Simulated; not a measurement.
## From PBE to G0W0: ZrBrN (layers cut from the bulk crystal)

Wanted: the gap of ZrBrN (layers cut from the bulk crystal) with a many-body correction, and the time that it takes.

Main program and level: unnamed code; PBE, then G0W0 on it, plane waves, PAW.

This is a report of a sequence of runs, with most program output left out.

**1. The structure**

The cell holds 12 atoms: 4 Br, 4 Zr and 4 N. Its edges and angles: a = 3.654 Å, b = 3.654 Å, c = 60.600 Å, α = 90.0°, β = 90.0°, γ = 120.0°. It derives from ZrBrN. Regions: layer 1, 6 atoms (2 Br, 2 Zr and 2 N); layer 2, 6 atoms (2 Br, 2 Zr and 2 N). Vacuum lies along c.

As a file:

```cif
data_structure
_symmetry_space_group_name_H-M 'P 1'
_symmetry_Int_Tables_number 1
_cell_length_a 3.6541
_cell_length_b 3.6541
_cell_length_c 60.6000
_cell_angle_alpha 90.000
_cell_angle_beta 90.000
_cell_angle_gamma 120.000
_cell_volume 700.76
loop_
_atom_site_label
_atom_site_type_symbol
_atom_site_fract_x
_atom_site_fract_y
_atom_site_fract_z
_atom_site_occupancy
Br1 Br 0.60763 0.39237 0.36216 1
Zr2 Zr 0.94096 0.05904 0.39482 1
N3 N 0.27430 0.72570 0.40198 1
N4 N 0.94096 0.05904 0.43051 1
Zr5 Zr 0.27430 0.72570 0.43767 1
Br6 Br 0.60763 0.39237 0.47033 1
Br7 Br 0.94096 0.05904 0.52967 1
Zr8 Zr 0.27430 0.72570 0.56233 1
N9 N 0.60763 0.39237 0.56949 1
N10 N 0.27430 0.72570 0.59802 1
Zr11 Zr 0.60763 0.39237 0.60518 1
Br12 Br 0.94096 0.05904 0.63784 1
```

The start is a generated structure, not a measured one. In the band run's own cell and settings the largest force is 0.12 eV/Å. The default PAW set here is soft_2. Its files were made with PBE. The Coulomb interaction is cut off across the vacuum.

**2. Relaxation**

The structure is relaxed first.

This step: DFT, PBE-D3(BJ), plane waves, PAW.

Contents of input.yaml:

```yaml
crystal:
  lattice:
    - [3.6541220037, 0.0, 0.0]
    - [-1.827061002, 3.1645624838, 0.0]
    - [0.0, 0.0, 60.6]
  atoms:
    - { symbol: Br, position: [0.60763019, 0.39236981, 0.3621618474] }
    - { symbol: Zr, position: [0.94096353, 0.05903647, 0.3948216232] }
    - { symbol: "N", position: [0.27429686, 0.72570314, 0.4019826448] }
    - { symbol: "N", position: [0.94096353, 0.05903647, 0.4305123169] }
    - { symbol: Zr, position: [0.27429686, 0.72570314, 0.4376733384] }
    - { symbol: Br, position: [0.60763019, 0.39236981, 0.4703331143] }
    - { symbol: Br, position: [0.94096353, 0.05903647, 0.5296668857] }
    - { symbol: Zr, position: [0.27429686, 0.72570314, 0.5623266616] }
    - { symbol: "N", position: [0.60763019, 0.39236981, 0.5694876831] }
    - { symbol: "N", position: [0.27429686, 0.72570314, 0.5980173552] }
    - { symbol: Zr, position: [0.60763019, 0.39236981, 0.6051783768] }
    - { symbol: Br, position: [0.94096353, 0.05903647, 0.6378381526] }
  periodic: [true, true, false]
kpoints:
  mp_grid: { grid: [6, 6, 1] }
hamiltonian:
  xc: pbe
  dispersion: d3bj
scf:
  occupations: { method: fermi_dirac, width: 0.02 }
relax:
  f_tol: 0.01
  max_steps: 100
  cell: {}
```

On the command line:

```sh
$ dft run input.yaml --threads 4 --pin off --max-ram 17510MiB --backend cpu --events-out ev --progress --plain --runs-dir out
```

Run time: 31 s. Hardware: 4 threads of Arm Neoverse V1, shared host; peak memory 1.5 GiB; 2 min of CPU time.

Step by step:

```
step  energy less that of the first step (eV)  largest force component (eV/Å)  volume (Å³)
   1                                   0.0000                          0.1297       700.76
   2                                  -0.0310                          0.1310       692.52
   3                                  -0.0338                          0.0749       692.05
   4                                  -0.0349                          0.0126       693.26
   5                                  -0.0349                          0.0046       693.34
  6*                                  -0.0326                          0.0046       693.34
```

Relaxation steps marked * repeat the geometry before them on a plane-wave basis chosen anew for their cell, so energy and pressure can jump there.

Forces are held to the 12 operations that the run works with; a distortion that breaks them can't arise in this run.

```
cell as run  before  after  change
      a (Å)   3.654  3.635  -0.5 %
      b (Å)   3.654  3.635  -0.5 %
```

The atoms that moved most (Å, along periodic axes as changes of fractional coordinates times the final cell, across vacuum about the mean position):

```
atom     dx     dy      dz  length
  N9  0.000  0.000  -0.200   0.200
  N4  0.000  0.000   0.200   0.200
 Zr8  0.000  0.000  -0.198   0.198
 Zr5  0.000  0.000   0.198   0.198
 Zr2  0.000  0.000   0.198   0.198
Zr11  0.000  0.000  -0.198   0.198
 Br6  0.000  0.000   0.197   0.197
 Br7  0.000  0.000  -0.197   0.197
```

**3. Bands along the symmetry lines**

Levels along a band path and on the mesh show where this functional puts the band edges.

This step: DFT, PBE, plane waves, PAW.

The cell differs from the one that the last finished run ended in (c 60.600 → 55.800 Å).

Contents of input.yaml:

```yaml
crystal:
  lattice:
    - [3.6347174563, 1.0e-10, 0.0]
    - [-1.8173587282, 3.1477576527, 0.0]
    - [0.0, 0.0, 55.8]
  atoms:
    - { symbol: Br, position: [0.6076301933, 0.3923698067, 0.3537581627] }
    - { symbol: Zr, position: [0.9409635267, 0.0590364733, 0.3893191764] }
    - { symbol: "N", position: [0.27429686, 0.72570314, 0.3970619438] }
    - { symbol: "N", position: [0.9409635267, 0.0590364733, 0.4281255947] }
    - { symbol: Zr, position: [0.27429686, 0.72570314, 0.4358653551] }
    - { symbol: Br, position: [0.6076301933, 0.3923698067, 0.471304334] }
    - { symbol: Br, position: [0.9409635267, 0.0590364733, 0.528695666] }
    - { symbol: Zr, position: [0.27429686, 0.72570314, 0.5641346449] }
    - { symbol: "N", position: [0.6076301933, 0.3923698067, 0.5718744053] }
    - { symbol: "N", position: [0.27429686, 0.72570314, 0.6029380562] }
    - { symbol: Zr, position: [0.6076301933, 0.3923698067, 0.6106808236] }
    - { symbol: Br, position: [0.9409635267, 0.0590364733, 0.6462418373] }
  periodic: [true, true, false]
kpoints:
  mp_grid: { grid: [6, 6, 1] }
  band_path:
    path:
      - [0, 0, 0]
      - [0.5, 0, 0]
      - [0.3333333333333, 0.3333333333333, 0]
      - [0, 0, 0]
    npoints: 10
hamiltonian:
  xc: pbe
scf:
  occupations: { method: fermi_dirac, width: 0.02 }
  n_extra_bands: 8
output:
  eigenvalues: true
  forces: true
  stress: true
  write_density: true
  write_potential: true
  elf: true
  volumetric_format: npy
```

Wall time 16 s (4 threads); peak memory 1.5 GiB.

Numbers from this step:

* filled bands: 48
* gap: 1.559 eV
* valence top at: Γ
* conduction bottom at: K
* least direct gap: 2.046 eV
* cell height: 55.80 Å
* thickness between outer atoms: 16.32 Å
* ionisation potential (top face): 6.173 eV
* electron affinity (top face): 4.613 eV

Over mesh and path the gap is 1.559 eV, from k = Γ to k = (0.333, 0.333, 0.000). The least direct gap found is 2.046 eV, at k = (0.333, 0.333, 0.000).

The electronic bands at the labelled points (eV, zero at the top of the highest nominally filled band):

```
  point  band 45  band 46  band 47  band 48  band 49  band 50  band 51  band 52
      Γ    -0.60    -0.60    -0.21     0.00     2.59     2.59     2.59     2.59
halfway    -1.07    -1.01    -0.55    -0.51     2.91     2.93     3.07     3.17
      M    -1.08    -1.08    -0.99    -0.90     3.04     3.06     3.23     3.24
halfway    -1.17    -1.08    -0.72    -0.71     2.04     2.04     3.08     3.12
      K    -1.56    -1.56    -0.49    -0.49     1.56     1.56     2.67     2.67
halfway    -1.32    -1.23    -0.60    -0.53     2.77     2.82     3.38     3.43
      Γ    -0.60    -0.60    -0.21     0.00     2.59     2.59     2.59     2.59
```

Electrostatic potential energy in the ca plane at fractional y = 0.059, with atoms of Zr and N and Br within 0.2 Å of it. With pseudopotentials it is smooth inside the atoms' cores, unlike the true potential.

Ten even steps from '0' (-73 eV) to '9' (0 eV), each cell a mean:
```
00599999999998400048999999999998400038999999
44799999999999620268999999999999620269999999
88899999999999976789999999999999876799999999
88889999999999999999888899988889999999999999
87788988999999999998877899987788999999999999
88788998999999999999888899988889999999999999
98889999999999998999888899998889998999999999
77899999999999854589999999999999854589999999
22699999999999500058999999999998500059999999
```
Columns run along c (16.0 Å, from fractional 0.42 to 0.71 of the cell; values clipped at the 3rd and 97th percentile), rows up along a (3.6 Å). Atoms in or near the plane, at fractional coordinates: N at (0.43, 0.94), Br at (0.53, 0.94), Br at (0.65, 0.94).

ELF in the ca plane at fractional y = 0.059, with atoms of Zr and N and Br within 0.2 Å of it. It is the smooth field of the valence electrons, not physical close to the nuclei.

Ten even steps from '0' (0.00) to '9' (0.87), each cell a mean:
```
00000000000000000016933856833883000000069920
00000000000000011113888734888962011100049974
00000000000002355531355212577521245531016999
00000000000125788862112331122111588874002567
00000000000136899873136752002212699986100011
00000000000136899863125652001212699985100123
00000000000013678751122211343211477762004788
00000000000001234311577513788741123320038999
00000000000000000015976845966972000000059941
```
Columns run along c (16.0 Å, from fractional 0.25 to 0.54 of the cell), rows up along a (3.6 Å). Atoms in or near the plane, at fractional coordinates: Zr at (0.39, 0.94), N at (0.43, 0.94), Br at (0.53, 0.94).

**4. One-shot GW**

G0W0 replaces the xc potential by a self-energy built once from the orbitals of the start. Levels are corrected in the window of bands that the input names, at points of the mesh.

This step: G0W0 on PBE, plane waves, PAW.

input.yaml, the sections that differ from step 3:

```yaml
kpoints:
  mp_grid: { grid: [6, 6, 1] }
scf:
  occupations: { method: fixed }
  convergence: { dr2_threshold: 1.0e-10 }
gw:
  n_empty_bands: 437
  ecut_chi: 45.0
  qp_bands: [v4, c4]
  qp_kpoints: band_edges
  screening: { model: contour_deformation }
# crystal, hamiltonian: as in step 3
# output: removed
```

Wall time 7.3 min (4 threads); peak memory 4.6 GiB; 29 min of CPU time.

Numbers from this step:

```
bands summed                                    : 485
plane waves in the screening matrix             : 355
q-points in the mesh                            : 36
G0W0 gap over the corrected points              : 2.592 eV
k of the valence top                            : 0, 0, 0
k of the conduction bottom                      : 0.3333, 0.3333, 0
starting gap on the mesh                        : 1.559 eV
Z at the valence top                            : 0.7692
Z at the conduction bottom                      : 0.7906
least direct G0W0 gap over the corrected points : 2.954 eV
```

Over 6 of 7 irreducible mesh points the G0W0 gap is 2.592 eV, from k = Γ to k = (0.333, 0.333, 0.000). The PBE gap of this run on the mesh is 1.559 eV. The two states that bound the G0W0 gap lie that far apart at the start, so the correction of the gap is 2.592 − 1.559 = +1.033 eV.

Labels follow the order of the start: v1 is the top filled band, c1 the lowest empty one; levels that stay degenerate share a row, the window can cut a multiplet, doubted levels are not marked in this list, bands outside the window were not corrected, and the list may be a part of the corrected levels. The levels before and after the correction (eV, zero at the valence-band top of each column):

```
           conduction bottom  valence top
Kohn-Sham               1.56         0.00
     G0W0               2.59         0.00
```

```
                           level  occupation  energy (eV)
Kohn-Sham                   Γ v3           2       -0.602
Kohn-Sham                   Γ v2           2       -0.215
Kohn-Sham                   Γ v1           2        0.000
Kohn-Sham                Γ c1-c3           0        2.589
Kohn-Sham     (0.333 0.333 0) v3           2       -1.562
Kohn-Sham  (0.333 0.333 0) v2-v1           2       -0.486
Kohn-Sham  (0.333 0.333 0) c1-c2           0        1.559
Kohn-Sham     (0.333 0.333 0) c3           0        2.666
     G0W0                   Γ v3           2       -1.214
     G0W0                   Γ v2           2       -0.222
     G0W0                   Γ v1           2        0.000
     G0W0                Γ c1-c3           0        3.748
     G0W0     (0.333 0.333 0) v3           2       -1.812
     G0W0  (0.333 0.333 0) v2-v1           2       -0.362
     G0W0  (0.333 0.333 0) c1-c2           0        2.592
     G0W0     (0.333 0.333 0) c3           0        3.749
```

The parts of the quasiparticle energy for the two states that bound the G0W0 gap, in eV on the run's own scale (QP = start + Σx + Σc − Vxc, with Σc at the quasiparticle energy):

```
             edge                      k  band   start       Σx      Σc      Vxc      Z      QP
      valence top                      Γ    48  −6.173  −20.379   2.771  −17.649  0.769  −6.131
conduction bottom  (0.333, 0.333, 0.000)    49  −4.613  −11.311  −3.664  −16.049  0.791  −3.539
```

**5. Spin-orbit coupling**

This run has two-component orbitals with spin-orbit coupling.

This step: DFT, PBE with spin-orbit coupling, plane waves, PAW.

Changes to input.yaml since step 4:

```diff
@@ -21,2 +21,5 @@
   mp_grid: { grid: [6, 6, 1] }
+  band_path:
+    path: [[0.0, 0.0, 0.0], [0.5, 0.0, 0.0], [0.3333333333, 0.3333333333, 0.0]]
+    npoints: 1
 hamiltonian:
@@ -25,8 +28,9 @@
   occupations: { method: fixed }
-  convergence: { dr2_threshold: 1.0e-10 }
-gw:
-  n_empty_bands: 437
-  ecut_chi: 45.0
-  qp_bands: [v4, c4]
-  qp_kpoints: band_edges
-  screening: { model: contour_deformation }
+  n_extra_bands: 16
+magnetization:
+  noncollinear: true
+  spin_orbit: true
+output:
+  eigenvalues: true
+  forces: true
+  stress: true
```

The job ended after 90 s (4 threads; peak memory 4.3 GiB; 5.9 min of CPU time).

Numbers from this step:

```yaml
gap: 1.541 eV
valence_top_at: Γ
conduction_bottom_at: K
least_direct_gap: 2.044 eV
cell_height: 55.80 Å
thickness_between_outer_atoms: 16.32 Å
ionisation_potential_top_face: 6.150 eV
electron_affinity_top_face: 4.609 eV
```

Over mesh and listed points the gap is 1.541 eV, from k = Γ to k = (0.333, 0.333, 0.000). The least direct gap found is 2.044 eV, at k = (0.333, 0.333, 0.000). PBE+SOC against PBE: 1.541 − 1.559 = −0.018 eV, with the same mesh, set of files (read in its fully relativistic form for the spin-orbit run) and cutoff, and both edges at the same k points. The spin-orbit run sees mesh and listed points alone, so its gap is an upper bound: the coupling can move an edge off these points, and the change over the zone, its sign included where it is small, is not known.

**6. Side by side**

Each gap is the least one over the points named; times are wall times on shared hosts, not benchmarks. A G0W0 time includes the run's own self-consistent start. Runs with listed points see these and the mesh alone, so an edge that moves elsewhere is missed. Rows marked * are further runs, not shown as steps, whose inputs differ from the G0W0 step on the same start in the columns given; solver thresholds can differ too.

```
    level   mesh       files, cutoff  bands summed, screening                          points  gap (eV)  valence top      conduction bottom  least direct gap (eV)     time
      PBE  6×6×1  soft_2 PAW, 420 eV                        -                   mesh and path     1.559            Γ  (0.333, 0.333, 0.000)                  2.046     16 s
  PBE+SOC  6×6×1  soft_2 PAW, 420 eV                        -          mesh and listed points     1.541            Γ  (0.333, 0.333, 0.000)                  2.044     90 s
G0W0@PBE*  6×6×1  soft_2 PAW, 420 eV               229, 25 eV  6 of 7 irreducible mesh points     2.757            Γ  (0.333, 0.333, 0.000)                  3.143    3 min
 G0W0@PBE  6×6×1  soft_2 PAW, 420 eV               485, 45 eV  6 of 7 irreducible mesh points     2.592            Γ  (0.333, 0.333, 0.000)                  2.954  7.3 min
```

**7. Summary of results**

```json
{
  "PBE gap over mesh and path": "1.559 eV, from k = Γ to k = (0.333, 0.333, 0.000)",
  "G0W0@PBE gap over 6 of 7 irreducible mesh points": "2.592 eV, from k = Γ to k = (0.333, 0.333, 0.000)",
  "PBE+SOC gap over mesh and listed points": "1.541 eV",
  "GW settings": "6×6×1 mesh, 437 empty bands, screening to 45 eV",
  "known limits": "finite bands, screening cutoff and k mesh; no spin-orbit coupling in G0W0; screening cutoff under 40 eV in some runs"
}
```

In words: Over 6 of 7 irreducible mesh points the G0W0 gap is 2.592 eV, from k = Γ to k = (0.333, 0.333, 0.000). The PBE gap of this run on the mesh is 1.559 eV. The two states that bound the G0W0 gap lie that far apart at the start, so the correction of the gap is 2.592 − 1.559 = +1.033 eV. The valence state moves by −6.131 − (−6.173) = +0.042 eV and the conduction state by −3.539 − (−4.613) = +1.074 eV, on the run's own scale; with 229 bands the edge states move by +0.181 and +1.378 eV, so the split between the edges depends on the bands and cutoff. Both edges that PBE shows over mesh and path lie at k points where levels were corrected. Levels at other points were not corrected, so a lower G0W0 gap elsewhere in the zone is not ruled out. From 229 bands and 25 eV to 485 bands and 45 eV the gap moves by 2.592 − 2.757 = −0.165 eV; bands and screening cutoff rise together, so their parts are not told apart. Two runs can't test a law of convergence, so the limit is not known. PBE+SOC against PBE: 1.541 − 1.559 = −0.018 eV, with the same mesh, set of files (read in its fully relativistic form for the spin-orbit run) and cutoff, and both edges at the same k points. The spin-orbit run sees mesh and listed points alone, so its gap is an upper bound: the coupling can move an edge off these points, and the change over the zone, its sign included where it is small, is not known. What spin-orbit coupling does to the G0W0 levels was not computed, so no sum with the G0W0 gap is formed. The G0W0 runs are scalar-relativistic. No pair of G0W0 runs that differ in the mesh alone is shown (6×6×1 is a supercell whose nearest images lie 22 Å apart), so the error from the mesh is not known here. G0W0 is shown with one set of atomic data (soft_2 PAW), so the error from the files is not known here. A screening cutoff under 40 eV is crude: G0W0@PBE with 229 bands at 25 eV.

[Paths, hosts, dates, memory and timing lines, banners, echoed tables and standing remarks are left out of the program output.]

[Logs are printed without paths, hosts, clocks, repeated set-up lines and the standing remarks that a program may print on its own settings, such as how far it seeks lower states.]

[Runs of the session that timed out or met a known fault of the program may be left out.]

[Cells called generated may have been cut or substituted from an entry of the Crystallography Open Database or the Materials Project.]

[Hosts, paths, dates, database ids (printed as entryN), source tags and the programs' standing remarks are cut or masked in the printed files.]
